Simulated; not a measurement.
**ZnCu2SnS4: what the settings do to the optical spectrum**

Aim: to see which settings the spectrum of ZnCu2SnS4 depends on, and what each costs.

Calculated with an electronic-structure code; DFT, PBE, plane-wave PAW, default files, scalar-relativistic, independent-particle optical response without local fields.

### Step 1. The structure

It takes space group I-4 (No. 82, tetragonal). The conventional cell has a = 5.434 Å, b = 5.434 Å, c = 10.850 Å, α = 90.00°, β = 90.00°, γ = 90.00°. Nearest to Sn lie 4 S at 2.41 Å. Zn has 4 S at 2.33 Å nearest. Nearest to Cu lie 4 S at 2.33 Å. Nearest to S lie 1 Zn at 2.33 Å and 2 Cu at 2.33 Å and 1 Sn at 2.41 Å. Farther neighbours and most contacts between anions are not listed.

### Step 2. Spectrum

The spectrum is a sum over vertical transitions between filled and empty bands at the fixed density, so many empty bands are needed.

Input file input.yaml:

```yaml
crystal:
  lattice:
    - [-2.7171, 2.7171, 5.4248]
    - [2.7171, -2.7171, 5.4248]
    - [2.7171, 2.7171, -5.4248]
  atoms:
    - { symbol: Sn, position: [0.5, 0.5, 0.0] }
    - { symbol: Zn, position: [0.25, 0.75, 0.5] }
    - { symbol: Cu, position: [0.75, 0.25, 0.5] }
    - { symbol: Cu, position: [0.0, 0.0, 0.0] }
    - { symbol: S, position: [0.62799, 0.62839, 0.5128] }
    - { symbol: S, position: [0.88481, 0.37201, 0.0004] }
    - { symbol: S, position: [0.11559, 0.11519, 0.4872] }
    - { symbol: S, position: [0.37161, 0.88441, 0.9996] }
kpoints:
  mp_grid: { grid: [6, 6, 6] }
scf:
  occupations: { method: gaussian, width: 0.02 }
hamiltonian:
  xc: pbe
  pseudopotentials: { kind: paw }
output:
  optics:
    e_range: [0, 14]
    de: 0.05
    sigma: 0.15
    nscf_kmesh: { grid: [6, 6, 6] }
    bands: { spectra_wanted_up_to: 14 }
```

The run is started by

```bash
$ dft run input.yaml --threads 4 --pin off --max-ram 8192MiB --backend cpu --events-out ev --progress --plain --runs-dir out
```

Numbers of over 12 decimals in the logs are rounded to 6 here.

What it wrote:

```text
[...]
Crystal: 8 atoms, lattice volume = 160.197 Å³
Basis set: ecut = 420 eV, 3083 PW (Γ)
Bands: 53, of which v1, the nominal top of the filled ones, is band 44 counted from 1 (43 counted from 0)
[...]
Space group: I-4 (ITA 82), of the structure as read, at distance tolerance 5.4e-5 Å
k-points: 36 of 216 (time reversal used)
[...]
preconditioner: auto → Resta (q_TF=auto, 2.469 Å⁻¹)  ε∞=5.8  [insulator: Δε(μ)=0.299 eV  Ē_g=11.368 eV  σ=0.020 eV  W_gap=1.00  n_scr=36 (ndim 8)  ℏωp=24.9 eV  f_vac=0.037  D(μ)=0.00/eV (n_scr^D=0)  ε∞_Penn≈5.8]
[...]
SCF 1 converged in 13 iterations: F = -26205.464625 eV  dr2 = 9.51e-12
[...]
SCF converged after 13 iterations
Free energy (F): -26205.464625 eV
[...]
Fermi energy:    8.211402 eV
[...]
(head of the table of spectra)
# eps_inf(xx yy zz) = 10.993508 10.993508 11.194870
# eps_inf_bands = all
# eps_inf_summed_bands(xx yy zz) = 10.889919 10.889919 11.091281
# eps_inf_completed(xx yy zz) = 10.993508 10.993508 11.194870
# k_sum = mesh_cells
# eps2_relative_error = 0.0005
# eps_inf_relative_error = 0.0037
# f_sum_n_eff(xx yy zz) = 36.879312 36.879312 36.881066 of n_electrons = 88.000000
# f_sum_n_eff_momentum_only(xx yy zz) = 37.817601 37.817601 37.817246
# n_bands = 98
# n_bands_set_by = photon_energy
# valid_up_to_ev = 21.144418
# evaluated_top_ev = 136.000000
# all_electron_strengths = true
# band_completion = completed
# lanczos_steps = 9
# wanted_up_to_ev = 14.000000
# change_inside_cells = 0.0002 (estimated)
```

Elapsed: 3 min, on 4 threads of Arm Neoverse V2, shared host; peak memory 2.4 GiB.

This step gave:

| Item | Value |
| --- | --- |
| electronic dielectric constant ε∞, mean over x, y and z (by symmetry where fewer were run) | 11.06 |
| absorption onset, first axis (α over 10⁴ cm⁻¹, or the direct gap if that lies higher) | 0.4745 eV |
| main peak of Im epsilon, first axis | 6.635 eV |
| photocurrent from vertical transitions in a film 500 nm thick on a perfect mirror (two passes), AM1.5G, no front reflection, all carriers collected | 65.40 mA/cm² |
| least direct gap on the mesh | 0.2916 eV |
| bands summed | 98 |
| spectra valid up to | 21.14 eV |
| program's estimate of the k-sum error in Im epsilon | 0.05 % |
| electrons in the f-sum | 36.88 |

The Im ε has structure finer than the step of the table below, so its rows give means over 0.5 eV, whole bins alone (the curve runs from 0 to 14 eV). Peaks (eV: height): E ∥ x or y 1.65: 7.75, 4.40: 9.38, 6.65: 9.89; E ∥ z 1.70: 6.54, 4.40: 8.51, 6.10: 12.5.

Im ε against photon energy; means over each step:

```
photon energy (eV)  E ∥ x or y  E ∥ z
               0.5        1.42   1.82
               1.0        2.66   2.47
               1.5        5.81   4.95
               2.0        4.84   4.71
               2.5        3.46   3.62
               3.0        3.65   4.28
               3.5        5.56   5.01
               4.0        6.78   7.68
               4.5        8.62   7.88
               5.0        6.74   5.17
               5.5        6.82   5.57
               6.0        8.37   11.3
               6.5        9.39   10.7
               7.0        8.84   7.87
               7.5        6.86   5.76
               8.0        5.43   5.18
               8.5        5.33   5.28
               9.0        4.55   4.88
               9.5        3.53   3.87
              10.0        3.04   3.13
              10.5        2.48   2.49
              11.0        2.01   1.88
              11.5        1.56   1.65
              12.0        1.42   1.43
              12.5        1.24   1.20
              13.0        1.10   1.15
              13.5        1.01   1.11
```

### Step 3. Functional LDA

Another local or semilocal functional on the same cell shows how much of the result is the choice of functional.

This step: DFT, LDA, plane-wave PAW, default files, scalar-relativistic, independent-particle optical response without local fields.

input.yaml: that of step 2 with these lines changed.

```diff
@@ -19,3 +19,3 @@
 hamiltonian:
-  xc: pbe
+  xc: lda
   pseudopotentials: { kind: paw }
```

What it wrote:

```text
[...]
Crystal: 8 atoms, lattice volume = 160.197 Å³
Basis set: ecut = 420 eV, 3083 PW (Γ)
Bands: 53, of which v1, the nominal top of the filled ones, is band 44 counted from 1 (43 counted from 0)
[...]
k-points: 36 of 216 (time reversal used)
[...]
SCF 1 converged in 14 iterations: F = -25719.004441 eV  dr2 = 8.29e-12
[...]
SCF converged after 14 iterations
Free energy (F): -25719.004441 eV
[...]
Fermi energy:    7.800603 eV
[...]
(head of the table of spectra)
# eps_inf(xx yy zz) = 12.348913 12.348913 13.016835
# eps_inf_bands = all
# eps_inf_summed_bands(xx yy zz) = 12.244603 12.244603 12.912522
# eps_inf_completed(xx yy zz) = 12.348913 12.348913 13.016835
# k_sum = mesh_cells
# eps2_relative_error = 0.0005
# eps_inf_relative_error = 0.0037
# f_sum_n_eff(xx yy zz) = 36.844070 36.844070 36.848478 of n_electrons = 88.000000
# f_sum_n_eff_momentum_only(xx yy zz) = 37.954141 37.954141 37.957888
# n_bands = 98
# n_bands_set_by = photon_energy
# valid_up_to_ev = 21.031322
# evaluated_top_ev = 135.100000
# all_electron_strengths = true
# band_completion = completed
# lanczos_steps = 9
# wanted_up_to_ev = 14.000000
# change_inside_cells = 0.0002 (estimated)
```

Elapsed: 6.1 min, on 4 threads; peak memory 2.5 GiB; 23 min of CPU time.

This step gave:

- electronic dielectric constant ε∞, mean over x, y and z (by symmetry where fewer were run): 12.57
- absorption onset, first axis (α over 10⁴ cm⁻¹, or the direct gap if that lies higher): 0.3831 eV
- main peak of Im epsilon, first axis: 6.507 eV
- photocurrent from vertical transitions in a film 500 nm thick on a perfect mirror (two passes), AM1.5G, no front reflection, all carriers collected: 66.73 mA/cm²
- least direct gap on the mesh: 0.1822 eV
- spectra valid up to: 21.03 eV
- electrons in the f-sum: 36.84

The runs together, line E ∥ x or y. Table of Im ε, E ∥ x or y by photon energy; read off at these points:

```
photon energy (eV)  base run  functional LDA
             0.000         0               0
             0.250     0.159           0.813
             0.500      1.58            2.36
             0.750      2.30            2.71
             1.000      2.61            3.03
             1.250      3.25            3.92
             1.500      6.08            7.49
             1.650      7.75            8.32
             1.750      7.10            7.21
             2.000      4.47            4.57
             2.250      3.73            3.80
             2.500      3.62            3.68
             2.750      2.82            3.20
             3.000      3.42            4.30
             3.250      5.15            5.74
             3.500      5.43            6.31
             3.750      6.10            6.38
             4.000      6.47            7.06
             4.250      8.57            9.57
             4.350      9.31            9.85
             4.400      9.38            9.69
             4.500      8.96            9.05
             4.750      7.26            7.31
             5.000      6.42            6.96
             5.250      7.00            7.27
             5.500      6.54            7.30
             5.750      7.62            8.46
             6.000      8.56            8.73
             6.250      8.56            9.08
             6.500      9.52            10.2
             6.650      9.89            9.74
             6.750      9.63            9.23
             7.000      8.71            8.69
             7.250      8.34            7.91
             7.500      6.74            6.22
             7.750      5.75            5.67
             8.000      5.24            5.15
             8.250      5.65            5.63
             8.500      5.33            4.88
             8.750      4.84            4.69
             9.000      4.62            4.40
             9.250      3.97            3.63
             9.500      3.49            3.38
             9.750      3.29            3.14
            10.000      3.07            2.89
            10.250      2.73            2.60
            10.500      2.49            2.35
            10.750      2.22            2.13
            11.000      2.01            1.92
            11.250      1.82            1.70
            11.500      1.51            1.43
            11.750      1.44            1.39
            12.000      1.45            1.38
            12.250      1.33            1.27
            12.500      1.24            1.19
            12.750      1.18            1.11
            13.000      1.10            1.04
            13.250      1.03           0.958
            13.500      1.02           0.959
            13.750     0.983           0.937
            14.000     0.873           0.849
```

ε∞ goes from 11.1 to 12.6, the least direct gap goes from 0.292 to 0.182 eV, the onset goes from 0.474 to 0.383 eV and the main peak goes from 6.64 to 6.51 eV, at 2.0 times the base run's time.

### Step 4. Functional r2SCAN

r2SCAN is a meta-GGA; through the kinetic-energy density it tends to open gaps somewhat over a GGA.

This step: DFT, r2SCAN, plane-wave PAW, default files, scalar-relativistic, independent-particle optical response without local fields.

input.yaml: that of step 3 with these lines changed.

```diff
@@ -19,3 +19,3 @@
 hamiltonian:
-  xc: lda
+  xc: r2scan
   pseudopotentials: { kind: paw }
```

What it wrote:

```text
[...]
Crystal: 8 atoms, lattice volume = 160.197 Å³
Basis set: ecut = 500 eV, 4055 PW (Γ), exchange–correlation on 200×200×200 points (64 copies of the dense FFT grid, shifted against one another)
Bands: 53, of which v1, the nominal top of the filled ones, is band 44 counted from 1 (43 counted from 0)
[...]
k-points: 36 of 216 (time reversal used)
[...]
SCF 1 converged in 15 iterations: F = -26254.602429 eV  dr2 = 6.45e-12
[...]
SCF converged after 15 iterations
Free energy (F): -26254.602429 eV
[...]
Fermi energy:    8.220989 eV
[...]
(head of the table of spectra)
# eps_inf(xx yy zz) = 8.789494 8.789494 8.727024
# eps_inf_bands = all
# eps_inf_summed_bands(xx yy zz) = 8.689880 8.689880 8.627404
# eps_inf_completed(xx yy zz) = 8.789494 8.789494 8.727024
# k_sum = mesh_cells
# eps2_relative_error = 0.0004
# eps_inf_relative_error = 0.0038
# f_sum_n_eff(xx yy zz) = 38.472242 38.472242 38.476547 of n_electrons = 88.000000
# f_sum_n_eff_momentum_only(xx yy zz) = 35.843990 35.843990 35.846577
# n_bands = 98
# n_bands_set_by = photon_energy
# valid_up_to_ev = 22.099677
# evaluated_top_ev = 140.850000
# all_electron_strengths = true
# band_completion = completed
# lanczos_steps = 9
# wanted_up_to_ev = 14.000000
# change_inside_cells = 0.0001 (estimated)
```

Elapsed: 4.8 min, on 4 threads; peak memory 2.8 GiB; 18 min of CPU time.

Read-outs, printed or worked out from the files:

```
electronic dielectric constant ε∞, mean over x, y and z (by symmetry where fewer were run)                                                          : 8.769
absorption onset, first axis (α over 10⁴ cm⁻¹, or the direct gap if that lies higher)                                                               : 0.7601 eV
main peak of Im epsilon, first axis                                                                                                                 : 7.119 eV
photocurrent from vertical transitions in a film 500 nm thick on a perfect mirror (two passes), AM1.5G, no front reflection, all carriers collected : 57.09 mA/cm²
least direct gap on the mesh                                                                                                                        : 0.6042 eV
spectra valid up to                                                                                                                                 : 22.10 eV
program's estimate of the k-sum error in Im epsilon                                                                                                 : 0.04 %
electrons in the f-sum                                                                                                                              : 38.47
```

The Im ε, E ∥ x or y has structure finer than the step of the table below, so its rows give means over 0.5 eV, whole bins alone (the curve runs from 0 to 14 eV). Peaks (eV: height): base run 1.65: 7.75, 4.40: 9.38, 6.65: 9.89; functional r2SCAN 1.90: 6.16, 4.75: 8.26, 7.10: 9.33.

The runs together, line E ∥ x or y. The Im ε, E ∥ x or y by photon energy; means over each step:

```
photon energy (eV)  base run  functional r2SCAN
               0.5      1.42              0.153
               1.0      2.66               1.48
               1.5      5.81               2.78
               2.0      4.84               5.16
               2.5      3.46               3.33
               3.0      3.65               2.70
               3.5      5.56               3.88
               4.0      6.78               5.32
               4.5      8.62               6.92
               5.0      6.74               7.06
               5.5      6.82               6.19
               6.0      8.37               6.42
               6.5      9.39               8.04
               7.0      8.84               8.85
               7.5      6.86               8.25
               8.0      5.43               6.35
               8.5      5.33               5.23
               9.0      4.55               5.24
               9.5      3.53               4.58
              10.0      3.04               3.47
              10.5      2.48               3.00
              11.0      2.01               2.48
              11.5      1.56               2.03
              12.0      1.42               1.63
              12.5      1.24               1.44
              13.0      1.10               1.28
              13.5      1.01               1.14
```

ε∞ goes from 11.1 to 8.77, the least direct gap goes from 0.292 to 0.604 eV, the onset goes from 0.474 to 0.760 eV and the main peak goes from 6.64 to 7.12 eV, at 1.6 times the base run's time.

(Continued in part 2 of 2.)

[Logs are printed without paths, hosts, clocks, repeated set-up lines and the standing remarks that a program may print on its own settings, such as how far it seeks lower states.]

[Hosts, paths, dates, database ids (printed as entryN), source tags and the programs' standing remarks are cut or masked in the printed files.]
